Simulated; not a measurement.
# N_i (void) (0) in a 108-atom cell of SiC (P6_3mc), part 2 of 2

Wanted: the geometry of N_i (void) at charge 0 in SiC (P6_3mc), and the states that it brings. We take a cell of 108 host atoms with 1 N put in.

Plane-wave PAW DFT, r2SCAN; relaxation and single points of a defect supercell.

So far. Step 2 (Relaxing the atoms, r2SCAN): Among the atoms that came to bonding distance: C11–N109 1.39 Å (from 2.38).

### 3. Levels and charges at this geometry

Level of this step: plane-wave PAW DFT, r2SCAN; single point of a neutral defect supercell on the structure relaxed with r2SCAN; PAW set soft_1.

The relaxed structure is kept and the sampling changed to a 2×2×2 shifted mesh. This run also reports how far each state near the gap is spread, and the spin density at the nuclei.

The sampling is now a 2×2×2 shifted mesh.

File q0_M1.point/input.yaml:

```yaml
crystal:
  checkpoint: "../q0_M1.relax.run"
  host: checkpoint
basis:
  ecutwfc: 500
  xc_grid: 2
hamiltonian:
  xc: r2scan
  pseudopotentials: { kind: paw, paw: { folder: soft_1 } }
kpoints:
  mp_grid: { grid: [2, 2, 2], shift: [0.5, 0.5, 0.5] }
magnetization:
  spin_polarized: true
  initial_magnetization: 1
  spin_locking: { lock_magnetization: hard }
scf:
  occupations: { method: fermi_dirac, width: 0.01 }
  max_iter: 60
output:
  forces: true
  eigenvalues: true
  charged_corrections:
    epsilon: [7.09, 7.09, 7.35]
    static_epsilon: [10.43, 10.43, 10.95]
    defect_position: [0.111111, 0.222222, 0.437048]
  eigenstates: { localisation: true }
  populations: true
  efg: {}
checkpoint:
  read: "../q0_M1.relax.run"
  write: "../q0_M1.point.run"
  compress: false
  write_wavefunctions: false
  write_every: 100000
```

On the command line:

```bash
> dft run input.yaml --threads 4 --pin off --max-ram 15073MiB --backend cpu --events-out ev --progress --plain --runs-dir out
```

Numbers of over 12 decimals in the logs are rounded to 6 here.

What it wrote:

```text
[...]
crystal.checkpoint: the structure is that of <dir>, a `relax` run, at its step 17: its result, under r2scan at a charge of 0 e; 109 atoms read, 0 with a starting moment; crystal.structure_sha256 for this input is
[...]
Crystal: 109 atoms, lattice volume = 1116.095 Å³
Basis set: ecut = 500 eV, 28399 PW (Γ), exchange–correlation on 144×144×240 points (8 copies of the dense FFT grid, shifted against one another)
Bands: 328, of which v1, the nominal top of the filled ones, is band 219 counted from 1 (218 counted from 0)
Symmetry: 1 space group operations
[...]
k-points: 4 of 8 (time reversal used)
[...]
Stability of the state it starts from, as read at its close in the collinear treatment: not read, because the mixer in use, unlike msr1, does not test its closes by its own steps (another_mixer); its run was given moments
Starting moments: Σ|m| = 1 μB on 109 of 109 sites; this step starts from the density that it was given
[...]
SCF iter   9: F=-48512.276246 eV  HF=-48512.276246 eV  |F-HF|=1.60e-8  |Δ(HF+E_count)|=   7.56e-8  Δρ=1.15e-6 (↑1.15e-6 ↓1.14e-6)  dr2=3.95e-8  dr2_τ=3.37e-10  dr2_m=9.10e-10  M=1.000 μB ∫|m|=1.153 μB  ethr=2.29e-11  ⟨swp⟩=9.4  Hψ=9718  notcnv=0
SCF 1 converged in 9 iterations: F = -48512.276246 eV  dr2 = 3.95e-8
[...]
this state was not tested for a lower state beside it, because the mixer in use, unlike msr1, does not test its closes by its own steps (another_mixer; see scf.mixing.algorithm and scf.lower_state_search)
SCF converged after 9 iterations
Magnetization: 1.0000 μB (219.0000 up, 218.0000 down)
Absolute magnetization: 1.1557 μB (∫|ρ↑−ρ↓|, with the PAW one-centre terms)
[...]
Per-site moments (μB) at R_I (Å): [(-0.000137557, 0.773936), (-1.857936751865838e-5, 0.782856), (-0.00263481, 0.734115), [... 106 left out ...]
Free energy (F): -48512.276246 eV
[...]
Internal energy: -48512.276246 eV  (E = F + TS)
E sigma→0 (E₀):  -48512.276246 eV
Fermi energy:    11.155686 (↑ 11.158124, ↓ 11.075722) eV
[...]
--- Forces (eV/Å), atoms counted from 1 ---
  atom   1  Si     0.04213084    -0.02220555     0.03311037
  atom   2  Si    -0.02922463     0.01588808     0.04328447
  [... 2 atoms left out ...]
  atom   5  Si     0.03223439     0.09671298    -0.02882007
  [... 2 atoms left out ...]
  atom   8  C      0.08690794    -0.00332957     0.00223910
  [... 8 atoms left out ...]
  atom  17  Si     0.05033166    -0.02849081     0.01944986
  [... 2 atoms left out ...]
  atom  20  C      0.07779939    -0.04544367    -0.04003751
  [... 2 atoms left out ...]
  atom  23  C     -0.01597997    -0.00375034    -0.03791134
  [... 29 atoms left out ...]
  atom  53  Si    -0.06634929    -0.07208414    -0.02571522
  [... 2 atoms left out ...]
  atom  56  C      0.05694098    -0.06022100     0.01107221
  [... 26 atoms left out ...]
  atom  83  C     -0.01161731     0.01084250    -0.03806110
  [... 25 atoms left out ...]
  atom 109  N     -0.09071228     0.04521303    -0.08977584
  max |Σ_I F_I| component: 1.48e-2 eV/Å
--- PAW observables at the nuclei: V_zz in 10²¹ V/m², potentials from the cell's mean, atoms counted from 1 ---
  [... 2 lines on atoms farther from the defect left out ...]
  atom   2  Si V_zz =    +1.707444   η = 0.1513   by run symmetry: allowed
            electrostatic potential = -1361.314496 V   contact ρ = 12850.931749 e/Å³   contact ρ_s (e/Å³): all electrons -0.006323, valence -0.006281
  [... 4 lines on atoms farther from the defect left out ...]
  atom   5  Si V_zz =    +3.641271   η = 0.5853   by run symmetry: allowed
[...]
atom   8  C  V_zz =    -0.837504   η = 0.7770   by run symmetry: allowed
[...]
atom  17  Si V_zz =    -0.357107   η = 0.1707   by run symmetry: allowed
[...]
atom  20  C  V_zz =    +0.253526   η = 0.2512   by run symmetry: allowed
[...]
atom  23  C  V_zz =    -1.013821   η = 0.2299   by run symmetry: allowed
[...]
atom  53  Si V_zz =    +3.626763   η = 0.5888   by run symmetry: allowed
[...]
atom  56  C  V_zz =    -0.839411   η = 0.7740   by run symmetry: allowed
[...]
atom  83  C  V_zz =    -1.012022   η = 0.2279   by run symmetry: allowed
[...]
atom 109  N  V_zz =    -7.708005   η = 0.3053   by run symmetry: allowed
[...]
--- Band table (eV; the first three rows and the last of 8) ---
[...]
[... further k-points left out ...]
--- Löwdin populations: 109 sites ---
  site symbol       q [e]    m [muB]
     0     Si      2.9341    -0.0003
     1     Si      2.9229    -0.0001
  [... 2 atoms left out ...]
     4     Si      2.8068     0.0029
  [... 2 atoms left out ...]
     7      C      5.0010     0.0115
  [... 8 atoms left out ...]
    16     Si      2.9400    -0.0004
  [... 2 atoms left out ...]
    19      C      4.9839     0.0004
  [... 2 atoms left out ...]
    22      C      4.9883     0.0064
  [... 29 atoms left out ...]
    52     Si      2.8070     0.0031
  [... 2 atoms left out ...]
    55      C      5.0010     0.0114
  [... 26 atoms left out ...]
    82      C      4.9883     0.0064
  [... 25 atoms left out ...]
   108      N      5.6877     0.0569
  spilling = 0.010352 (of n_electrons = 437.000000)
```

Wall time 7.7 min (4 threads of Arm Neoverse V1, shared host); peak memory 9.3 GiB; 31 min of CPU time.

Under r2SCAN at a 2×2×2 shifted mesh the largest force component on this structure is 0.10 eV/Å.

From eigenstates.tsv, first k-point; energies on the run's zero. The participation number counts the atoms that a state is spread over, of 109; bands count from 0.

```
spin  band  energy (eV)  occupation  participation  largest share on  share
down   212        8.826        1.00           71.8               C80   0.03
down   213        8.948        1.00           73.7               C22   0.02
down   214        8.961        1.00           71.3               C10   0.03
down   215        9.036        1.00           80.1               C43   0.02
down   216        9.190        1.00           80.0               C22   0.02
down   217       10.148        1.00            6.4              N109   0.35
down   218       12.037        0.00            6.0               C11   0.39
down   219       12.362        0.00           92.8               C11   0.04
down   220       12.389        0.00           96.7               C11   0.02
down   221       12.627        0.00           95.7               Si3   0.02
down   222       12.647        0.00           95.1              Si63   0.02
  up   213        8.937        1.00           81.5               C69   0.02
  up   214        8.948        1.00           74.8               C10   0.03
  up   215        9.028        1.00           78.7               C43   0.02
  up   216        9.183        1.00           80.2               C22   0.02
  up   217       10.011        1.00            6.5              N109   0.34
  up   218       10.260        1.00            4.7               C11   0.43
  up   219       12.327        0.00           97.8              Si40   0.02
  up   220       12.376        0.00          100.6              Si64   0.02
  up   221       12.616        0.00           96.7               Si3   0.02
  up   222       12.632        0.00           96.7              Si63   0.02
  up   223       12.877        0.00           99.0              Si63   0.02
```

Under r2SCAN at the first k-point of a 2×2×2 shifted mesh, the highest filled state is spin up, spread over 5 of 109 atoms, and the lowest empty one, 1.78 eV above it, is spin down, spread over 6 of 109 atoms.

Valence electrons by atom (Löwdin), nearest atoms first, with the excess over far atoms of the same element, which can also hold differences between inequivalent host sites (the log counts sites from 0):

```
atom  distance from the centre (Å)  electrons  excess
N109                          1.56      5.688       -
Si53                          1.94      2.807  -0.132
 Si5                          1.94      2.807  -0.132
Si17                          2.05      2.940   0.001
 C20                          2.06      4.984   0.006
 C56                          2.09      5.001   0.023
  C8                          2.09      5.001   0.023
 Si2                          2.28      2.923  -0.016
```

The largest moments in the atoms' spheres: C11 0.25, N109 0.04, C45 0.02, C33 0.02, C35 0.02, C47 0.02 μB.

Contact couplings A = (2/3) μ0 ge μB gN μN ρs / (2S h), for each element's most abundant magnetic isotope:

```
atom  isotope  distance from the centre (Å)  contact spin density (e/Å³)  A (MHz)
 C11      13C                          2.95                        0.604    100.7
Si53     29Si                          1.94                        0.481    -63.4
 Si5     29Si                          1.94                        0.478    -63.0
 Si3     29Si                          4.11                       -0.318     41.9
Si41     29Si                          3.87                       -0.299     39.3
 C45      13C                          5.22                        0.116     19.3
 C33      13C                          5.22                        0.115     19.2
 C35      13C                          4.90                       0.0910     15.2
 C47      13C                          4.90                       0.0908     15.1
Si37     29Si                          6.78                       0.0646     -8.5
```

From the caveats of place-levels on the r2SCAN run of this state at a 2×2×2 shifted mesh, each cut to its opening words:

- charge 0 (1 μB): its sublattices stand up to 0.0273 Å off the host's, which by the two runs' forces adds about +0.01 eV to its energy against the host's, and moves the band [...]
- charge 0 (1 μB): flagged: stability check not made

### 4. Outcome

```yaml
charge: 0
total_moment: 1.00 μB, locked in the input
energy_gained_in_the_first_finished_relaxation_of_this_state_as_set_up: 8.29 eV, from the start as set up
largest_displacement_from_the_places_given_at_the_start: 1.56 Å
neighbours_of_n109: C 1.39, Si 1.71, Si 1.71, Si 2.51, Si 2.51, C 2.62, C 2.62 Å
highest_filled_state_at_the_first_k_point: spin up, spread over 5 of 109 atoms
lowest_empty_state_at_the_first_k_point: 1.78 eV above it, spin down, spread over 6 of 109 atoms
largest_contact_hyperfine_coupling: 101 MHz (13C, C11)
```

What this shows: At charge 0 the cell relaxes by 8.29 eV from its start (a figure that depends in part on that start) in its first finished relaxation; after the last one (r2SCAN) atoms stand up to 1.56 Å from the places given at the start; at the first k-point the highest filled state is spread over 5 of 109 atoms and the lowest empty one lies 1.78 eV above it. place-levels (r2SCAN) holds charge 0 at 1 μB, and puts (+1/0) at 0.96 eV and (0/−1) at 1.40 eV above the valence top, with a gap of 2.37 eV. The energy fell by 8.295 eV from the randomly displaced start; against the sites as typed, N109 ends farthest off, by 1.56 Å, once the mean shift is taken out. N109 ends 1.56 Å from where it was put, so the defect's name tells the start alone. Limits: r2SCAN makes the gap too small and tends to spread out bound carriers.

[Logs are printed without paths, hosts, clocks, repeated set-up lines and the standing remarks that a program may print on its own settings, such as how far it seeks lower states.]

[Hosts, paths, dates, database ids (printed as entryN), source tags and the programs' standing remarks are cut or masked in the printed files.]

[A defect's name tells the site on which it was built; relaxed atoms can leave that site.]

[For some hosts the program warned that the k-mesh of the response run may be too coarse for force constants and the static dielectric constant; such warnings are not shown here.]
